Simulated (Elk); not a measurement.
# Bands of LaCrAsO in the lowest magnetic state tried

Wanted: the exchange-split electronic structure of LaCrAsO.

Program: Elk 11.2.3 (patched build). Level of theory: PBE; all-electron APW+lo, Dirac cores, scalar-relativistic bands. Results are calculated unless marked as measured.

### Step 1. Starting point

Symmetry: P4/nmm, No. 129, tetragonal system. Conventional cell: a = 4.041 Å, b = 4.041 Å, c = 8.986 Å, α = 90.00°, β = 90.00°, γ = 90.00°. Nearest to La lie 4 O at 2.36 Å. Nearest to Cr lie 4 As at 2.49 Å. As has 4 Cr at 2.49 Å nearest. O has 4 La at 2.36 Å nearest. Farther neighbours and most contacts between anions are not listed.

### Step 2. Ground-state run

Bands and densities of states are read from a converged potential, so the magnetic state comes first.

This is the lowest of the starts that converged (antiferro +-).

Moments are seeded by fields in the spheres (the last three columns under atoms), set against the wanted direction and reduced each loop.

Contents of elk.in:

```
tasks
  0

xctype
  20

rgkmax
  7.0

nempty
  8

swidth
  0.003675

reducebf
  0.5

epsengy
  1e-05

maxscl
  100

lmaxi
  3

spinpol
  .true.

sppath
  './'

avec
  7.63676121484 0.00000000000 0.00000000000
  0.00000000000 7.63676121484 0.00000000000
  0.00000000000 0.00000000000 16.98164587372

atoms
  4
  'La.in'
  2
  0.5000000000 0.0000000000 0.1365000000   0.000000 0.000000 0.000000
  0.0000000000 0.5000000000 0.8635000000   0.000000 0.000000 0.000000
  'Cr.in'
  2
  0.0000000000 0.0000000000 0.5000000000   0.000000 0.000000 -0.125000
  0.5000000000 0.5000000000 0.5000000000   0.000000 0.000000 0.125000
  'As.in'
  2
  0.5000000000 0.0000000000 0.6625000000   0.000000 0.000000 0.000000
  0.0000000000 0.5000000000 0.3375000000   0.000000 0.000000 0.000000
  'O.in'
  2
  0.0000000000 0.0000000000 0.0000000000   0.000000 0.000000 0.000000
  0.5000000000 0.5000000000 0.0000000000   0.000000 0.000000 0.000000

ngridk
  8 8 4
```

The run is started by

```bash
> OMP_NUM_THREADS=4 elk
```

Numbers of over 12 decimals in the logs are rounded to 6 here.

The program printed:

```text
Warning(init1): few empty states an atom for a second variation :    8.000000000
 they are its basis, with spin, DFT+U, afieldc (12 by default), in Hartree-Fock and RDMFT; 30 and more for pressures
Warning(gndstate): core states of species 1 leak from the muffin-tin :   0.4094139146E-03
Warning(gndstate): core states of species 3 leak from the muffin-tin :   0.2200651082E-03

--- INFO.OUT ---
┌─────────────────────────┐
│ Elk code version 11.2.3 │
└─────────────────────────┘

All units are atomic (Hartree, Bohr, etc.)

┌─────────────────────────────────────────────────┐
│ Ground-state run starting from atomic densities │
└─────────────────────────────────────────────────┘

Lattice vectors :
   7.636761215       0.000000000       0.000000000
   0.000000000       7.636761215       0.000000000
   0.000000000       0.000000000       16.98164587

Species : 1 (La)
 parameters loaded from : La.in
 name : lanthanum
 nuclear charge    :   -57.00000000
 electronic charge :    57.00000000
 atomic mass :    253209.2366
 muffin-tin radius :    2.688543336
 number of radial points in muffin-tin :   1393
 inner part over the whole radius :   0.9924899435E-02
 number on inner part of muffin-tin    :    995
 approximate nuclear radius :   0.9226798129E-04
 number of mesh points to nuclear radius :    506
 atomic positions (lattice), magnetic fields (Cartesian) :
  1 :   0.25000000  0.25000000  0.13650000    0.00000000  0.00000000  0.00000000
  2 :  -0.25000000 -0.25000000 -0.13650000    0.00000000  0.00000000  0.00000000

Species : 2 (Cr)
 parameters loaded from : Cr.in
 name : chromium
 nuclear charge    :   -24.00000000
 electronic charge :    24.00000000
 atomic mass :    94783.09202
 muffin-tin radius :    2.330576736
 number of radial points in muffin-tin :    993
 inner part over the whole radius :   0.9943926300E-02
 number on inner part of muffin-tin    :    699
 approximate nuclear radius :   0.6987106690E-04
 number of mesh points to nuclear radius :    329
 atomic positions (lattice), magnetic fields (Cartesian) :
  1 :  -0.25000000  0.25000000  0.50000000    0.00000000  0.00000000 -0.12500000
  2 :   0.25000000 -0.25000000  0.50000000    0.00000000  0.00000000  0.12500000

Species : 3 (As)
 parameters loaded from : As.in
 name : arsenic
 nuclear charge    :   -33.00000000
 electronic charge :    33.00000000
 atomic mass :    136573.7220
 muffin-tin radius :    2.330576736
 number of radial points in muffin-tin :    993
 inner part over the whole radius :   0.9947309502E-02
 number on inner part of muffin-tin    :    702
 approximate nuclear radius :   0.7712558785E-04
 number of mesh points to nuclear radius :    342
 atomic positions (lattice), magnetic fields (Cartesian) :
  1 :   0.25000000  0.25000000 -0.33750000    0.00000000  0.00000000  0.00000000
  2 :  -0.25000000 -0.25000000  0.33750000    0.00000000  0.00000000  0.00000000

Species : 4 (O)
 parameters loaded from : O.in
 name : oxygen
 nuclear charge    :   -8.000000000
 electronic charge :    8.000000000
 atomic mass :    29165.12205
 muffin-tin radius :    1.728349288
 number of radial points in muffin-tin :    593
 inner part over the whole radius :   0.9838150659E-02
 number on inner part of muffin-tin    :    407
 approximate nuclear radius :   0.5115538663E-04
 number of mesh points to nuclear radius :    173
 atomic positions (lattice), magnetic fields (Cartesian) :
  1 :  -0.25000000  0.25000000  0.00000000    0.00000000  0.00000000  0.00000000
  2 :   0.25000000 -0.25000000  0.00000000    0.00000000  0.00000000  0.00000000

Total number of atoms per unit cell :    8
Total muffin-tin volume :    418.1575368
 ratio of muffin-tin to unit cell volume :   0.4222228434

Spin treatment :
 spin-polarised
 global magnetic field (Cartesian) :    0.000000000       0.000000000       0.000000000
 collinear magnetisation in z-direction

Number of Bravais lattice symmetries :   16
Number of crystal symmetries         :   16
Crystal has inversion symmetry
Real symmetric eigensolver will be used

k-point grid :      8     8     4
k-point offset :    0.000000000       0.000000000       0.000000000
k-point set is reduced with full crystal symmetry group
Total number of k-points :       45

Muffin-tin radius times maximum |G+k| :    7.000000000
 using average radius
Maximum |G+k| for APW functions       :    3.084364157
Maximum (1/2)|G+k|²                   :    4.756651128
Maximum |G| for potential and density :    12.00000000
Constant for pseudocharge density :    8
 order of it for each species :   15  15  15  15
 order of it for pair densities of each species (exact exchange by exxq0 0: 15) :   14  10  10   4
Radial integration step length :    1

G-vector grid sizes :     30    30    70
Number of G-vectors :    28993

Maximum angular momentum used for
 APW functions            :    8
 outer part of muffin-tin :    6
 inner part of muffin-tin :    3

Number of empty states         :     64
Total number of valence states :    222
Total number of core states    :    152

Third-order local-orbitals added for an l without core states : T
Total number of local-orbitals :    128

Exchange-correlation functional :     20     0     0
 Perdew-Burke-Ernzerhof, Phys. Rev. Lett. 77, 3865 (1996)
 gradient requirement :    1
 generalised gradient approximation (GGA)

Smearing type :    3
 Fermi-Dirac
Smearing width :   0.3675000000E-02
Effective electronic temperature (K) :    1160.473216

Mixing type :    3
 Broyden mixing, J. Phys. A: Math. Gen. 17, L317 (1984)

Kohn-Sham potential initialised from atomic data

┌──────────────────────────────┐
│ Self-consistent loop started │
└──────────────────────────────┘

┌─────────────────┐
│ Loop number : 1 │
└─────────────────┘

Energies :
 Fermi                       :     0.238508
 sum of occupied eigenvalues :     -14413.992493459
 electron kinetic            :      25077.934258544
 core electron kinetic       :      24383.488537912
 Coulomb                     :     -48157.202498307
 Coulomb potential           :     -38573.388035147
 nuclear-nuclear             :     -2521.1850750183
 electron-nuclear            :     -52750.790653513
 Hartree                     :      7114.7732302248
 Madelung                    :     -28870.508480733
 xc potential                :     -918.43047322401
 xc effective B-field        :    -0.72847622365726E-01
 external B-field            :      0.000000
 exchange                    :     -677.69765276208
 correlation                 :     -12.240044039631
 electron entropic           :    -0.61285775841752E-02
 total energy                :     -23769.212065142
 (external B-field energy excluded from total)

Density of states at Fermi energy :    139.1672707
 (states/Hartree/unit cell)

Estimated indirect band gap :   0.2842347067E-03
 from k-point 27 to k-point 2
Estimated direct band gap   :   0.4361179557E-02
 at k-point 32

Charges :
 core                        :    152.0000000
 valence                     :    92.00000000
 interstitial                :    13.02109833
 muffin-tins (core leakage)
  species : 1 (La)
   atom 1                    :    54.61335547     (  0.4144988488E-03)
   atom 2                    :    54.61335547     (  0.4144988488E-03)
  species : 2 (Cr)
   atom 1                    :    21.05775726     ( -0.2217796755E-06)
   atom 2                    :    21.05775726     ( -0.2217796755E-06)
  species : 3 (As)
   atom 1                    :    31.66961480     (  0.2231336409E-03)
   atom 2                    :    31.66961480     (  0.2231336409E-03)
  species : 4 (O)
   atom 1                    :    8.148723307     ( -0.2562366390E-06)
   atom 2                    :    8.148723307     ( -0.2562366390E-06)
 total in muffin-tins        :    230.9789017
 total calculated charge     :    243.9967393
 total charge                :    244.0000000
 error                       :   0.3260695895E-02

Moments :
 interstitial                :  -0.5577391197E-17
 muffin-tins
  species : 1 (La)
   atom 1                    :  -0.6469094779E-20
   atom 2                    :   0.6469094779E-20
  species : 2 (Cr)
   atom 1                    :    1.311940631
   atom 2                    :   -1.311940631
  species : 3 (As)
   atom 1                    :  -0.6595905456E-19
   atom 2                    :   0.6595905456E-19
  species : 4 (O)
   atom 1                    :  -0.5570069261E-02
   atom 2                    :   0.5570069261E-02
 total in muffin-tins        :  -0.8673617380E-18
 total moment                :  -0.6444752935E-17

[... earlier loops left out ...]

┌──────────────────┐
│ Loop number : 27 │
└──────────────────┘

Energies :
 Fermi                       :     0.303830
 sum of occupied eigenvalues :     -14382.898459552
 electron kinetic            :      25087.901249398
 core electron kinetic       :      24381.293221723
 Coulomb                     :     -48167.019261364
 Coulomb potential           :     -38570.325701965
 nuclear-nuclear             :     -2521.1850750183
 electron-nuclear            :     -52773.553033157
 Hartree                     :      7127.7188468116
 Madelung                    :     -28881.856410382
 xc potential                :     -900.23520864591
 xc effective B-field        :    -0.238798
 external B-field            :      0.000000
 exchange                    :     -678.78855338707
 correlation                 :     -12.235281489802
 electron entropic           :    -0.45451977505596E-02
 total energy                :     -23770.146392041
 (external B-field energy excluded from total)

Density of states at Fermi energy :    104.6055838
 (states/Hartree/unit cell)

Estimated indirect band gap :   0.2101983503E-02
 from k-point 40 to k-point 19
Estimated direct band gap   :   0.3588531267E-02
 at k-point 34

Charges :
 core                        :    152.0000000
 valence                     :    92.00000000
 interstitial                :    12.05702345
 muffin-tins (core leakage)
  species : 1 (La)
   atom 1                    :    54.42499965     (  0.4094139146E-03)
   atom 2                    :    54.42499965     (  0.4094139146E-03)
  species : 2 (Cr)
   atom 1                    :    22.56115189     ( -0.2217819137E-06)
   atom 2                    :    22.56115189     ( -0.2217819137E-06)
  species : 3 (As)
   atom 1                    :    31.45193477     (  0.2200651082E-03)
   atom 2                    :    31.45193477     (  0.2200651082E-03)
  species : 4 (O)
   atom 1                    :    7.533401968     ( -0.2552653413E-06)
   atom 2                    :    7.533401968     ( -0.2552653413E-06)
 total in muffin-tins        :    231.9429766
 total calculated charge     :    243.9969743
 total charge                :    244.0000000
 error                       :   0.3025744385E-02

Moments :
 interstitial                :   0.1443563075E-16
 muffin-tins
  species : 1 (La)
   atom 1                    :   0.2182187770E-19
   atom 2                    :  -0.2182187770E-19
  species : 2 (Cr)
   atom 1                    :    2.498833742
   atom 2                    :   -2.498833742
  species : 3 (As)
   atom 1                    :  -0.5113704406E-19
   atom 2                    :   0.5113704406E-19
  species : 4 (O)
   atom 1                    :  -0.7043373059E-02
   atom 2                    :   0.7043373059E-02
 total in muffin-tins        :   0.4423544864E-15
 total moment                :   0.4567901171E-15

┌──────────────────────────────┐
│ Self-consistent loop stopped │
└──────────────────────────────┘

Warning : core states of species 1 leak from the muffin-tin :   0.4094139146E-03

Warning : core states of species 3 leak from the muffin-tin :   0.2200651082E-03

Wrote STATE.OUT
```

It took 16 min on 4 threads of Arm Neoverse V1, shared host; peak memory 0.84 GiB; 61 min of CPU time.

Spin moment in the muffin-tin sphere by atom:

| atom | spin moment in the muffin-tin sphere (μB) |
| --- | --- |
| La1 | 0.00 |
| La2 | 0.00 |
| Cr3 | 2.50 |
| Cr4 | -2.50 |
| As5 | 0.00 |
| As6 | 0.00 |
| O7 | -0.01 |
| O8 | 0.01 |

This step gave:

- density of states at the Fermi level: 3.844 states/eV/cell
- moment between the spheres: 0 μB
- magnetization: 0 μB
- final state: antiferromagnetic

### Step 3. Levels along a path and on the mesh

The potential is kept. Point names follow a standard table for this cell's lattice and can differ from other conventions. The density of states is interpolated from the levels on the mesh (so its value at the Fermi level can differ from the smeared one of the ground-state run), and the bands are solved anew along a path of special points.

elk.in, as its differences from that of step 2:

```diff
@@ -1,3 +1,5 @@
 tasks
-  0
+  10
+  20
+  15
 
@@ -46,4 +48,4 @@
   2
-  0.0000000000 0.0000000000 0.5000000000   0.000000 0.000000 -0.125000
-  0.5000000000 0.5000000000 0.5000000000   0.000000 0.000000 0.125000
+  0.0000000000 0.0000000000 0.5000000000   0.000000 0.000000 -0.000125
+  0.5000000000 0.5000000000 0.5000000000   0.000000 0.000000 0.000125
   'As.in'
@@ -59 +61,15 @@
   8 8 4
+
+wplot
+  300 60 1
+  -0.35000 0.25000
+
+plot1d
+  7 84
+  0.00000000 0.00000000 0.00000000
+  0.00000000 0.50000000 0.00000000
+  0.50000000 0.50000000 0.00000000
+  0.00000000 0.00000000 0.00000000
+  0.00000000 0.00000000 0.50000000
+  0.00000000 0.50000000 0.50000000
+  0.50000000 0.50000000 0.50000000
```

The run is started by

```bash
> OMP_NUM_THREADS=4 elk
```

The program printed:

```text
┌─────────────────────────────────┐
│ Elk code version 11.2.3 started │
└─────────────────────────────────┘

Info(readinput): the functional depends on the density's gradient
 muffin-tin radial points multiplied by    2.00000
 (not where nrmtscf is given)

┌───────────────────┐
│ Current task : 10 │
└───────────────────┘
Info(checkmt): changed muffin-tin radius of species 1 (La) from   2.8000 to   2.6885
Info(checkmt): changed muffin-tin radius of species 2 (Cr) from   2.4000 to   2.3306
Info(checkmt): changed muffin-tin radius of species 3 (As) from   2.4000 to   2.3306
Info(checkmt): changed muffin-tin radius of species 4 (O) from   1.8000 to   1.7283

Info(findsymcrys): atomic basis shift (lattice) :
  0.7500000000      0.2500000000       0.000000000
See GEOMETRY.OUT for new atomic positions

Info(writedos):
 Total density of states written to TDOS.OUT

 Partial density of states written to PDOS_Sss_Aaaaa.OUT
 for all species and atoms

 Spin-quantisation axis :    0.000000000       0.000000000       1.000000000

 Eigenvalues of a random matrix symmetrised with the site
 symmetries in the Yₗₘ basis written to ELMIREP.OUT for all
 species and atoms. Degenerate eigenvalues correspond to
 irreducible representations of each site symmetry group

 Interstitial density of states written to IDOS.OUT

 Fermi energy is at zero in plots

 DOS units are states/Hartree/unit cell

┌───────────────────┐
│ Current task : 20 │
└───────────────────┘

Info(bandstr):
 Band structure plot written to BAND.OUT

 Fermi energy is at zero in plot

 Vertex location lines written to BANDLINES.OUT

┌───────────────────┐
│ Current task : 15 │
└───────────────────┘

Warning(init1): few empty states an atom for a second variation :    8.000000000
 they are its basis, with spin, DFT+U, afieldc (12 by default), in Hartree-Fock and RDMFT; 30 and more for pressures

Info(writelsj):
 muffin-tin L, S and J expectation values written to LSJ.OUT

┌──────────────────┐
│ Elk code stopped │
└──────────────────┘
```

Elapsed: 3.8 min, on 4 threads; peak memory 1.1 GiB; 12 min of CPU time.

Electronic bands along the path, in eV, zero at the Fermi level; # counts the bands kept:

| point | up #14 | up #15 | up #16 | up #17 | down #14 | down #15 | down #16 | down #17 |
| --- | --- | --- | --- | --- | --- | --- | --- | --- |
| Γ | -1.04 | 0.56 | 0.80 | 0.80 | -1.04 | 0.56 | 0.80 | 0.80 |
| halfway | -0.92 | -0.28 | 0.28 | 0.46 | -0.93 | -0.28 | 0.28 | 0.46 |
| X | -0.69 | -0.64 | -0.27 | -0.20 | -0.69 | -0.64 | -0.27 | -0.20 |
| halfway | -1.24 | -1.08 | -0.70 | -0.18 | -1.24 | -1.08 | -0.70 | -0.18 |
| M | -1.49 | -1.48 | -1.01 | -0.74 | -1.49 | -1.49 | -1.01 | -0.74 |
| halfway | -0.97 | -0.93 | -0.07 | 0.11 | -0.97 | -0.93 | -0.07 | 0.11 |
| Γ | -1.04 | 0.56 | 0.80 | 0.80 | -1.04 | 0.56 | 0.80 | 0.80 |
| 0.43 of the way | -0.99 | 0.37 | 0.79 | 0.79 | -0.99 | 0.37 | 0.79 | 0.79 |
| Z | -0.88 | 0.09 | 0.79 | 0.79 | -0.88 | 0.09 | 0.79 | 0.79 |
| halfway | -0.95 | -0.23 | 0.26 | 0.44 | -0.95 | -0.23 | 0.27 | 0.44 |
| R | -0.73 | -0.66 | -0.23 | -0.14 | -0.73 | -0.66 | -0.23 | -0.14 |
| halfway | -1.21 | -1.12 | -0.65 | -0.26 | -1.21 | -1.12 | -0.65 | -0.26 |
| A | -1.51 | -1.51 | -1.01 | -0.74 | -1.51 | -1.51 | -1.01 | -0.74 |

The density of states has structure finer than the step of the table below, so its rows give means over 1 eV, whole bins alone (the curve runs from -9.52 to 6.75 eV). Peaks (eV: height): up = down -4.2: 7.15, -3.2: 4.67, -2.8: 7.34, 2.1: 5.38; La1 d up 3.3: 0.572, 4.6: 0.593, 5.6: 0.707, 6.0: 0.765; La1 d down 3.3: 0.571, 4.6: 0.593, 5.6: 0.706, 6.0: 0.765; Cr3 d up -2.8: 1.56, -1.4: 1.90, -1.0: 2.57, -0.5: 1.22; Cr3 d down 1.0: 2.62, 1.6: 1.66, 2.1: 2.49, 2.4: 2.24.

Table of density of states by energy, zero at the Fermi level; means over each step; 7 of 9 lines; values in states/eV/cell:

| energy (eV) | up = down | La1 d up | La1 d down | Cr3 d up | Cr3 d down | As5 p up | As5 p down |
| --- | --- | --- | --- | --- | --- | --- | --- |
| -6 | 0 | 0 | 0 | 0 | 0 | 0 | 0 |
| -5 | 1.56 | 0.0476 | 0.0480 | 0.0275 | 0.0151 | 0.0792 | 0.0789 |
| -4 | 4.52 | 0.157 | 0.157 | 0.154 | 0.0524 | 0.192 | 0.192 |
| -3 | 4.57 | 0.0490 | 0.0489 | 0.657 | 0.129 | 0.409 | 0.409 |
| -2 | 1.59 | 0.00598 | 0.00598 | 0.363 | 0.124 | 0.204 | 0.204 |
| -1 | 2.78 | 0.0134 | 0.0134 | 1.55 | 0.302 | 0.0761 | 0.0760 |
| 0 | 1.75 | 0.0116 | 0.0116 | 0.823 | 0.287 | 0.0736 | 0.0736 |
| 1 | 1.95 | 0.0244 | 0.0244 | 0.299 | 1.03 | 0.0281 | 0.0281 |
| 2 | 2.99 | 0.0846 | 0.0846 | 0.334 | 1.45 | 0.0756 | 0.0756 |
| 3 | 1.51 | 0.182 | 0.182 | 0.0770 | 0.298 | 0.0309 | 0.0309 |
| 4 | 3.16 | 0.512 | 0.512 | 0.0883 | 0.305 | 0.0505 | 0.0505 |
| 5 | 3.21 | 0.525 | 0.525 | 0.0818 | 0.201 | 0.0875 | 0.0874 |
| 6 | 2.87 | 0.491 | 0.490 | 0.0505 | 0.110 | 0.0739 | 0.0740 |

### Step 4. What came out

| Property | Result |
| --- | --- |
| state | antiferromagnetic |
| largest moment | 2.50 μB |

In words: Right at the Fermi level (the table gives means over its steps) the density of states is 2.3 states/eV a cell for spin up and 2.3 for spin down. Within the window shown, the centres of the Cr3 d states of the two spins lie 2.2 eV apart, a rough measure of the splitting of the spins. The state is the lowest of the starts that converged. These are Kohn–Sham levels without spin–orbit coupling. With a GGA and lmaxo under 10 this build's totals carry angular errors that reach some ten meV an atom in oxides, so smaller differences are in doubt.

[Logs and program files are shortened in this print: banners, set-up blocks, solver, clock and traceback lines can be left out without a mark of their own.]

[Logs are printed without paths, hosts, clocks, repeated set-up lines and the standing remarks that a program may print on its own settings, such as how far it seeks lower states.]

[Hosts, paths, dates, database ids (printed as entryN), source tags and the programs' standing remarks are cut or masked in the printed files.]

[Where a cell is said to come from a database of computed structures, the database is the Materials Project.]
